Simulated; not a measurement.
**Bands, cutoff and cost in G0W0 for FeSi2 (Cmce)**

Aim: see how the G0W0 gap of FeSi2 (Cmce) on r2SCAN moves with empty bands and screening cutoff, and what each rung costs.

Calculated with an electronic-structure code; G0W0 on r2SCAN, plane waves, PAW.

In doubt: one-shot GW on d or f shells is unsure, so the values of those runs are not to be relied on.

### 1. Set-up

It takes space group Cmce (No. 64, orthorhombic). Conventional cell: a = 9.863 Å, b = 7.791 Å, c = 7.833 Å, α = 90.00°, β = 90.00°, γ = 90.00°. Fe has 8 Si at 2.33 to 2.44 Å nearest. Fe has 8 Si at 2.34 to 2.39 Å nearest. Nearest to Si lie 4 Fe at 2.34 to 2.43 Å and 5 Si at 2.45 to 2.59 Å. Nearest to Si lie 4 Fe at 2.33 to 2.44 Å and 5 Si at 2.50 to 2.59 Å. Farther neighbours are not listed.

The cell and positions come from the Crystallography Open Database and are kept as given unless a step says otherwise. The default PAW set here is soft_2. Its files were made with PBE.

### 2. 147 empty bands, screening to 36 eV

Now the one-shot GW correction: screening in the RPA, then the self-energy of the levels asked for.

The input, input.yaml:

```yaml
crystal:
  lattice:
    - [4.9315, -3.8955, 0.0]
    - [4.9315, 3.8955, 0.0]
    - [0.0, 0.0, 7.833]
  atoms:
    - { symbol: Fe, position: [0.1914, 0.8086, 0.1851] }
    - { symbol: Fe, position: [0.3086, 0.6914, 0.6851] }
    - { symbol: Fe, position: [0.8086, 0.1914, 0.8149] }
    - { symbol: Fe, position: [0.6914, 0.3086, 0.3149] }
    - { symbol: Fe, position: [0.2146, 0.2146, 0.0] }
    - { symbol: Fe, position: [0.2854, 0.2854, 0.5] }
    - { symbol: Fe, position: [0.7854, 0.7854, 0.0] }
    - { symbol: Fe, position: [0.7146, 0.7146, 0.5] }
    - { symbol: Si, position: [0.3277, 0.4177, 0.2261] }
    - { symbol: Si, position: [0.1723, 0.0823, 0.7261] }
    - { symbol: Si, position: [0.4177, 0.3277, 0.7739] }
    - { symbol: Si, position: [0.0823, 0.1723, 0.2739] }
    - { symbol: Si, position: [0.6723, 0.5823, 0.7739] }
    - { symbol: Si, position: [0.8277, 0.9177, 0.2739] }
    - { symbol: Si, position: [0.5823, 0.6723, 0.2261] }
    - { symbol: Si, position: [0.9177, 0.8277, 0.7261] }
    - { symbol: Si, position: [0.8536, 0.4028, 0.0512] }
    - { symbol: Si, position: [0.6464, 0.0972, 0.5512] }
    - { symbol: Si, position: [0.4028, 0.8536, 0.9488] }
    - { symbol: Si, position: [0.0972, 0.6464, 0.4488] }
    - { symbol: Si, position: [0.1464, 0.5972, 0.9488] }
    - { symbol: Si, position: [0.3536, 0.9028, 0.4488] }
    - { symbol: Si, position: [0.5972, 0.1464, 0.0512] }
    - { symbol: Si, position: [0.9028, 0.3536, 0.5512] }
kpoints:
  mp_grid: { grid: [2, 2, 2] }
hamiltonian:
  xc: r2scan
scf:
  occupations: { method: fixed }
gw:
  n_empty_bands: 147
  ecut_chi: 36
  qp_bands: [v4, c4]
  qp_kpoints: band_edges
  screening: { model: contour_deformation }
```

Launch:

```console
dft run input.yaml --threads 24 --pin off --max-ram 82944MiB --backend cuda --events-out ev --progress --plain --runs-dir out --devices 1 --max-vram 78GiB
```

Numbers of over 12 decimals in the logs are rounded to 6 here.

Output:

```text
GPUs: using 1 of 1 available (devices: 1).
Engine: dft, aarch64-unknown-linux-gnu
Pseudopotentials: kind: paw
Pseudopotential: Fe, paw, valence charge 16, recommended cutoff 500 eV (meta_gga), Fe.paw
Pseudopotential: Si, paw, valence charge 4, recommended cutoff 500 eV (meta_gga), Si.paw
Functional definition: r2SCAN
  parameter k0 = 0.174
  parameter k1 = 0.065
  parameter a1 = 4.9479
  exchange = r2scan_x(k0 = k0, k1 = k1, a1 = a1)
  correlation = r2scan_c
[...]
Crystal: 24 atoms, lattice volume = 300.954 Å³
Basis set: ecut = 500 eV, 7647 PW (Γ), exchange–correlation on 192×192×240 points (64 copies of the dense FFT grid, shifted against one another)
Bands: 120, of which v1, the nominal top of the filled ones, is band 96 counted from 1 (95 counted from 0)
Symmetry: 8 space group operations
Space group: Cmce (ITA 64), of the structure as read, at distance tolerance 6.7e-5 Å
k-points: 6 of 8
Non-local potential: Fe, projectors of the file, l = 0: 3, l = 1: 2, l = 2: 3, l = 3: 1
Non-local potential: Si, projectors of the file, l = 0: 2, l = 1: 2, l = 2: 2
PAW form: soft (Blöchl's): semilocal exchange-correlation on the pseudo side does not see the compensation charge
PAW frozen core: Fe, regenerated for the run's functional (the file was generated under x = pbe(κ = 0.804, μ = 0.219515), c = pbe(β = 0.066725))
PAW frozen core: Si, regenerated for the run's functional (the file was generated under x = pbe(κ = 0.804, μ = 0.219515), c = pbe(β = 0.066725))
PAW one-centre angular grid: Fe, 590 points (default); XC on 160 Gauss nodes
PAW one-centre angular grid: Si, 302 points (default); XC on 160 Gauss nodes
Initial density: superposition of atomic densities (neutral atoms: chi_scale 0, normalization atom), corrected by the library's trained network
Initial wavefunctions: pseudopotential atomic-orbital guess
[...]
Functional: x = r2scan, c = r2scan; τ floored in thin density (d = 2e-4 eV/Å³)
SCF iter   1: F=—  HF=-46118.077909 eV  |F-HF|=—  |Δ(HF+E_count)|=         —  Δρ=1.19e-2  dr2=1.96e-1  dr2_τ=7.04e-1  ethr=1.77e-3  ⟨swp⟩=4.5  Hψ=2566  notcnv=0  defer=116
preconditioner: auto → Resta (q_TF=auto, 2.531 Å⁻¹)  ε∞=12.9  [insulator: Δε(μ)=0.979 eV  Ē_g=7.025 eV  n_scr=74 (ndim 8)  ℏωp=24.2 eV  f_vac=0.000  ε∞_Penn≈12.9]
SCF iter   2: F=—  HF=-46118.882750 eV  |F-HF|=—  |Δ(HF+E_count)|=   8.05e-1  Δρ=1.62e-2  dr2=7.19e-1  dr2_τ=5.36e-3  ethr=1.02e-4  ⟨swp⟩=3.0  Hψ=1455  notcnv=0  defer=132
SCF iter   3: F=—  HF=-46118.837306 eV  |F-HF|=—  |Δ(HF+E_count)|=   4.54e-2  Δρ=8.70e-3  dr2=1.76e-1  dr2_τ=2.81e-3  ethr=1.02e-4  ⟨swp⟩=3.0  Hψ=976  notcnv=0  defer=131
SCF iter   4: F=—  HF=-46118.893680 eV  |F-HF|=—  |Δ(HF+E_count)|=   5.64e-2  Δρ=1.86e-2  dr2=1.12e0  dr2_τ=1.10e-2  ethr=9.17e-5  ⟨swp⟩=3.0  Hψ=933  notcnv=0  defer=128  recentre
SCF iter   5: F=—  HF=-46118.831474 eV  |F-HF|=—  |Δ(HF+E_count)|=   6.22e-2  Δρ=3.27e-3  dr2=1.89e-2  dr2_τ=4.75e-4  ethr=9.17e-5  ⟨swp⟩=3.0  Hψ=937  notcnv=0  defer=122
SCF iter   6: F=—  HF=-46118.832433 eV  |F-HF|=—  |Δ(HF+E_count)|=   9.59e-4  Δρ=6.83e-4  dr2=1.10e-3  dr2_τ=7.87e-5  ethr=9.82e-6  ⟨swp⟩=2.3  Hψ=1059  notcnv=0  defer=132
[...]
SCF iter   9: F=—  HF=-46118.832644 eV  |F-HF|=—  |Δ(HF+E_count)|=   2.27e-6  Δρ=4.77e-5  dr2=5.45e-6  dr2_τ=4.02e-8  ethr=3.10e-8  ⟨swp⟩=2.0  Hψ=834  notcnv=0  defer=105
SCF iter  10: F=—  HF=-46118.832644 eV  |F-HF|=—  |Δ(HF+E_count)|=   1.42e-7  Δρ=1.92e-5  dr2=1.00e-6  dr2_τ=1.03e-8  ethr=2.84e-9  ⟨swp⟩=2.0  Hψ=895  notcnv=0  defer=105
SCF iter  11: F=-46118.832644 eV  HF=-46118.832644 eV  |F-HF|=2.77e-9  |Δ(HF+E_count)|=   4.65e-8  Δρ=1.90e-6  dr2=1.36e-8  dr2_τ=4.65e-10  ethr=5.21e-11  ⟨swp⟩=13.2  Hψ=3437  notcnv=0
SCF 1 converged in 11 iterations: F = -46118.832644 eV  dr2 = 1.36e-8
  greatest PAW one-centre occupation: 1.001 electrons in one spin orbital (limit 2), on the Fe atom at site 5 (counted from 0), in its partial waves of l = 1
[...]
NSCF: frozen V_eff on 6 k-points
[...]
SCF converged after 11 iterations
[...]
--- G₀W₀: contour deformation, 7 samples at zero and on the imaginary axis and 1 off it, 8 q-points, 147 empty bands' worth ---
  eigenvalues of the whole cell's RPA ε∞ on this k-mesh (on a slab, of 1 + 4πα/V) = 21.4279, 22.0145, 22.1353; static W/v taken at q = 0 is 0.045810
  bands read: the sum over 243 bands ends inside a degenerate multiplet in 4 slots, whose members it reads at an even weight; the widest, k=1: bands 243 to 244 (counted from 1) at 1/2 each
  gw.qp_kpoints: band_edges: 6 of 6 stored k-points solved, in 1 pass; an edge of the gap read off the rows below is read off those points alone
    ik  band        ε_KS         Σx   Σc(E_QP)       V_xc       Z   E_QP_lin       E_QP  E_QP is
     0    93     12.6306   -29.7042     4.0750   -26.6987  0.6958    13.6791    13.7002  root
     0    94     12.8430   -32.4273     5.2780   -28.1165  0.6875    13.7899    13.8101  root
     0    95     12.8806   -30.7777     4.5038   -27.2954  0.6958    13.8826    13.9021  root
     0    96     13.0286   -24.0787     2.5165   -22.5941  0.7362    14.0485    14.0604  root
     0    97     14.2704   -23.1140    -3.0001   -27.5509  0.7121    15.7583    15.7072  root
     0    98     14.3514   -25.6066    -3.0132   -30.0976  0.6978    15.8881    15.8292  root
     0    99     14.4260   -22.7584    -2.7243   -26.7300  0.7145    15.7104    15.6733  root
     0   100     14.4865   -17.4080    -3.0324   -21.6165  0.7411    15.6961    15.6627  root
     1    93     12.8729   -30.6565     4.4012   -27.2786  0.6957    13.8770    13.8963  root
     1    94     12.8729   -30.6565     4.4012   -27.2786  0.6957    13.8770    13.8963  root
     1    95     13.0526   -28.7749     3.7569   -26.0621  0.7121    14.0801    14.0967  root
     1    96     13.0526   -28.7749     3.7569   -26.0621  0.7121    14.0801    14.0967  root
     1    97     14.2390   -23.7909    -2.7799   -27.9851  0.7096    15.7006    15.6532  root
     1    98     14.2390   -23.7909    -2.7799   -27.9851  0.7096    15.7006    15.6532  root
     1    99     14.6750   -21.8240    -2.6591   -25.6866  0.7229    15.9141    15.8784  root
     1   100     14.6750   -21.8240    -2.6591   -25.6866  0.7229    15.9141    15.8784  root
     2    93     12.7874   -30.2594     4.5749   -26.6714  0.6960    13.7550    13.7743  root
     2    94     12.7874   -30.2594     4.5749   -26.6714  0.6960    13.7550    13.7743  root
     2    95     12.9136   -26.0692     3.3045   -23.7509  0.7223    13.8855    13.8998  root
     2    96     12.9136   -26.0692     3.3045   -23.7509  0.7223    13.8855    13.8998  root
     2    97     14.3852   -23.6169    -2.8836   -27.9153  0.7099    15.8497    15.8000  root
     2    98     14.3852   -23.6169    -2.8836   -27.9153  0.7099    15.8497    15.8000  root
     2    99     14.4182   -22.8764    -2.6211   -26.7850  0.7162    15.7438    15.7056  root
     2   100     14.4182   -22.8764    -2.6211   -26.7850  0.7162    15.7438    15.7056  root
[...]
5    93     12.7116   -23.8194     2.5555   -22.3141  0.7342    13.7482    13.7618  root
     5    94     12.7116   -23.8194     2.5555   -22.3141  0.7342    13.7482    13.7618  root
     5    95     12.8700   -33.7068     5.4654   -29.2276  0.6803    13.8347    13.8561  root
     5    96     12.8700   -33.7068     5.4654   -29.2276  0.6803    13.8347    13.8561  root
     5    97     14.3639   -23.4565    -2.9654   -27.8330  0.7088    15.8253    15.7750  root
     5    98     14.3639   -23.4565    -2.9654   -27.8330  0.7088    15.8253    15.7750  root
     5    99     14.5163   -22.9902    -2.5303   -26.8031  0.7186    15.8373    15.7989  root
     5   100     14.5163   -22.9902    -2.5303   -26.8031  0.7186    15.8373    15.7989  root
```

Elapsed: 4.1 s, on 1 × NVIDIA GB200 (shared by 2 runs) with 24 threads of Arm Neoverse V2, shared host; peak memory 1.9 GiB.

Numbers from this step:

| Property | Result |
| --- | --- |
| bands summed | 243 |
| RPA ε∞ on this mesh (eigenvalues) | 21.43, 22.01, 22.14 |
| plane waves in the screening matrix | 137 |
| q-points in the mesh | 8 |
| G0W0 gap on the mesh | 1.557 eV |
| k of the valence top | 0, 0, -0.5 |
| k of the conduction bottom | 0, 0, -0.5 |
| starting gap on the mesh | 0.9668 eV |
| Z at the valence top | 0.7121 |
| Z at the conduction bottom | 0.7096 |
| least direct G0W0 gap on the computed points | 1.557 eV |

The gap on the mesh goes from 0.97 eV to 1.56 eV, a correction of +0.59 eV, though a band edge has moved to another state.

### 3. 417 empty bands, screening to 72 eV

Bands and screening cutoff are moved together, since each hides the error of the other.

Edit input.yaml of step 2 so:

```diff
@@ -37,4 +37,4 @@
 gw:
-  n_empty_bands: 147
-  ecut_chi: 36
+  n_empty_bands: 417
+  ecut_chi: 72
   qp_bands: [v4, c4]
```

Output:

```text
GPUs: using 1 of 1 available (devices: 1).
[...]
Crystal: 24 atoms, lattice volume = 300.954 Å³
Basis set: ecut = 500 eV, 7647 PW (Γ), exchange–correlation on 192×192×240 points (64 copies of the dense FFT grid, shifted against one another)
Bands: 120, of which v1, the nominal top of the filled ones, is band 96 counted from 1 (95 counted from 0)
Symmetry: 8 space group operations
[...]
k-points: 6 of 8
[...]
SCF iter   1: F=—  HF=-46118.077909 eV  |F-HF|=—  |Δ(HF+E_count)|=         —  Δρ=1.19e-2  dr2=1.96e-1  dr2_τ=7.04e-1  ethr=1.77e-3  ⟨swp⟩=4.5  Hψ=2566  notcnv=0  defer=116
[...]
SCF iter   6: F=—  HF=-46118.832433 eV  |F-HF|=—  |Δ(HF+E_count)|=   9.59e-4  Δρ=6.83e-4  dr2=1.10e-3  dr2_τ=7.87e-5  ethr=9.82e-6  ⟨swp⟩=2.3  Hψ=1059  notcnv=0  defer=132
[...]
SCF iter   9: F=—  HF=-46118.832644 eV  |F-HF|=—  |Δ(HF+E_count)|=   2.27e-6  Δρ=4.77e-5  dr2=5.45e-6  dr2_τ=4.02e-8  ethr=3.10e-8  ⟨swp⟩=2.0  Hψ=834  notcnv=0  defer=105
[...]
SCF iter  11: F=-46118.832644 eV  HF=-46118.832644 eV  |F-HF|=2.77e-9  |Δ(HF+E_count)|=   4.65e-8  Δρ=1.90e-6  dr2=1.36e-8  dr2_τ=4.65e-10  ethr=5.21e-11  ⟨swp⟩=13.2  Hψ=3437  notcnv=0
SCF 1 converged in 11 iterations: F = -46118.832644 eV  dr2 = 1.36e-8
[...]
NSCF: frozen V_eff on 6 k-points
[...]
SCF converged after 11 iterations
[...]
0    93     12.6306   -29.7042     3.9184   -26.6987  0.6851    13.5276    13.5435  root
     0    94     12.8430   -32.4273     5.2710   -28.1165  0.6767    13.7830    13.8031  root
     0    95     12.8806   -30.7777     4.4024   -27.2954  0.6856    13.7846    13.8007  root
     0    96     13.0286   -24.0787     2.1746   -22.5941  0.7267    13.7129    13.7186  root
     0    97     14.2704   -23.1140    -3.3701   -27.5509  0.6996    15.3658    15.3373  root
     0    98     14.3514   -25.6066    -3.3197   -30.0976  0.6850    15.5582    15.5227  root
     0    99     14.4260   -22.7584    -2.9828   -26.7300  0.7028    15.4428    15.4147  root
     0   100     14.4865   -17.4080    -3.4527   -21.6165  0.7300    15.2554    15.2423  root
[...]
5    97     14.3639   -23.4565    -3.3100   -27.8330  0.6962    15.4592    15.4304  root
     5    98     14.3639   -23.4565    -3.3100   -27.8330  0.6962    15.4592    15.4304  root
     5    99     14.5163   -22.9902    -2.8196   -26.8031  0.7063    15.5379    15.5095  root
     5   100     14.5163   -22.9902    -2.8196   -26.8031  0.7063    15.5379    15.5095  root
```

The job ended after 5.8 s (1 × NVIDIA GB200 (shared by 2 runs) with 24 threads; peak memory 2.7 GiB; 19 s of CPU time).

This step gave:

```
bands summed                                 : 513
RPA ε∞ on this mesh (eigenvalues)            : 21.18, 21.87, 21.97
plane waves in the screening matrix          : 417
q-points in the mesh                         : 8
G0W0 gap on the mesh                         : 1.302 eV
k of the valence top                         : -0.5, -0.5, 0
k of the conduction bottom                   : 0, 0, 0
starting gap on the mesh                     : 0.9668 eV
Z at the valence top                         : 0.6650
Z at the conduction bottom                   : 0.7300
least direct G0W0 gap on the computed points : 1.398 eV
```

Against the run with 2×2×2 mesh, 147 empty bands, screening to 36 eV, the gap moves by −0.25 eV.

### 4. 898 empty bands, screening to 120 eV

Edit input.yaml of step 3 so:

```diff
@@ -37,4 +37,4 @@
 gw:
-  n_empty_bands: 417
-  ecut_chi: 72
+  n_empty_bands: 898
+  ecut_chi: 120.0
   qp_bands: [v4, c4]
```

Output:

```text
GPUs: using 1 of 1 available (devices: 1).
[...]
Crystal: 24 atoms, lattice volume = 300.954 Å³
Basis set: ecut = 500 eV, 7647 PW (Γ), exchange–correlation on 192×192×240 points (64 copies of the dense FFT grid, shifted against one another)
Bands: 120, of which v1, the nominal top of the filled ones, is band 96 counted from 1 (95 counted from 0)
Symmetry: 8 space group operations
[...]
k-points: 6 of 8
[...]
5    95     12.8700   -33.7068     5.3630   -29.2276  0.6630    13.7355    13.7537  root *
     5    96     12.8700   -33.7068     5.3630   -29.2276  0.6630    13.7355    13.7537  root *
     5    97     14.3639   -23.4565    -3.5523   -27.8330  0.6904    15.2054    15.1881  root *
     5    98     14.3639   -23.4565    -3.5523   -27.8330  0.6904    15.2054    15.1881  root *
     5    99     14.5163   -22.9902    -3.0326   -26.8031  0.7009    15.3099    15.2965  root *
     5   100     14.5163   -22.9902    -3.0326   -26.8031  0.7009    15.3099    15.2965  root *
[key lines of the parts left out:]
SCF converged after 11 iterations
```

Elapsed: 12 s, on 1 × NVIDIA GB200 (shared by 2 runs) with 24 threads; peak memory 3.7 GiB; 37 s of CPU time.

Numbers from this step:

| Property | Result |
| --- | --- |
| bands summed | 994 |
| RPA ε∞ on this mesh (eigenvalues) | 20.84, 21.58, 21.70 |
| plane waves in the screening matrix | 887 |
| G0W0 gap on the mesh | 1.184 eV |
| k of the valence top | -0.5, -0.5, 0 |
| k of the conduction bottom | 0, 0, 0 |
| starting gap on the mesh | 0.9668 eV |
| least direct G0W0 gap on the computed points | 1.326 eV |

Against the run with 2×2×2 mesh, 417 empty bands, screening to 72 eV, the gap moves by −0.12 eV.

[end of part 1 of 2]

[Paths, hosts, dates, memory and timing lines, banners, echoed tables and standing remarks are left out of the program output.]

[Logs are printed without paths, hosts, clocks, repeated set-up lines and the standing remarks that a program may print on its own settings, such as how far it seeks lower states.]

[Runs of the session that timed out or met a known fault of the program may be left out.]

[Cells called generated may have been cut or substituted from an entry of the Crystallography Open Database or the Materials Project.]

[Hosts, paths, dates, database ids (printed as entryN), source tags and the programs' standing remarks are cut or masked in the printed files.]
